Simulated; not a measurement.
# Os (P6_3/mmc, 2 atoms in the cell): stress along the axis against strain, fitted and tested on a withheld row

System: Os (P6_3/mmc, 2 atoms in the cell), 2 Os in the cell. From the study “Os (P6_3/mmc, 2 atoms in the cell): modes against uniaxial strain along c”.

Method: DFT LDA, scalar-relativistic, plane waves, PAW; PAW set soft_1. Settings shared by all rows: cutoff 420 eV. Spin-orbit coupling is left out, which can matter for the heavy elements here. The PAW files were made for PBE; the program adapts parts of them to the functional of the run, but their partial waves stay those of PBE, an approximation that was not tested in this session. Only the zone centre was solved, so an instability at another wavevector cannot show here.

Stress is positive in compression; energies are extrapolated to zero smearing, and E0 is that at rest; the edges not held and the atoms are relaxed in each cell; all runs use 18×18×12 k points and Methfessel-Paxton smearing of 0.2 eV.

The table, with one value held back:

```
strain (%)  stress along the axis (GPa)
        -4                        33.53
        -3                        24.60
        -2                            ?
        -1                         7.90
         0                         0.00
         1                        -7.74
         2                       -15.26
         3                       -22.40
         4                       -29.02
```

Q: What stress along the axis should the row at strain = -2 % hold? Fit a suitable law to the other rows.

**Law.** Hooke's law makes the stress proportional to the strain at first, and higher-order elasticity bends the line, so a cubic is fitted; stress is positive in compression. In symbols, σ = c0 + c1 x + c2 x² + c3 x³, x in %, with stress along the axis in GPa.

**Fit.** Least squares on 8 rows gives c0 = -0.084048, c1 = -7.8562, c2 = 0.14243 and c3 = 0.002333.

```
strain (%)  computed      fit  computed − fit
        -4     33.53   33.470           0.060
        -3     24.60   24.703          -0.103
        -1      7.90    7.912          -0.012
         0      0.00   -0.084           0.084
         1     -7.74   -7.795           0.055
         2    -15.26  -15.208          -0.052
         3    -22.40  -22.308          -0.092
         4    -29.02  -29.081           0.061
```

The slope at zero strain gives a Young’s modulus of −100 c1 = 786 GPa along c.

**Prediction.** At strain = -2 % the law predicts 16.179 GPa. The computed value is 16.02 GPa, 0.159 below the prediction (1.0 % of it). The row lies between fitted rows, so this is an interpolation. The miss is 2.3 times the rms residual of the fit, 0.070.

Measured cost of this study's runs, whether or not they are used above (LDA, Os, 2 atoms, cutoff 420 eV), all on 4 threads of Arm Neoverse V1, shared host:

| run | k-mesh | runs | wall time |
| --- | --- | --- | --- |
| cell relaxation | 9×9×6 | 1 | 2.2 s |
| cell relaxation | 18×18×10 | 1 | 6.3 s |
| cell relaxation | 18×18×12 | 9 | 7.1 to 21 s each |
| DFPT phonons | 18×18×12 | 9 | 23 to 24 s each |

[Logs are printed without paths, hosts, clocks, repeated set-up lines and the standing remarks that a program may print on its own settings, such as how far it seeks lower states.]

[Hosts, paths, dates, database ids (printed as entryN), source tags and the programs' standing remarks are cut or masked in the printed files.]
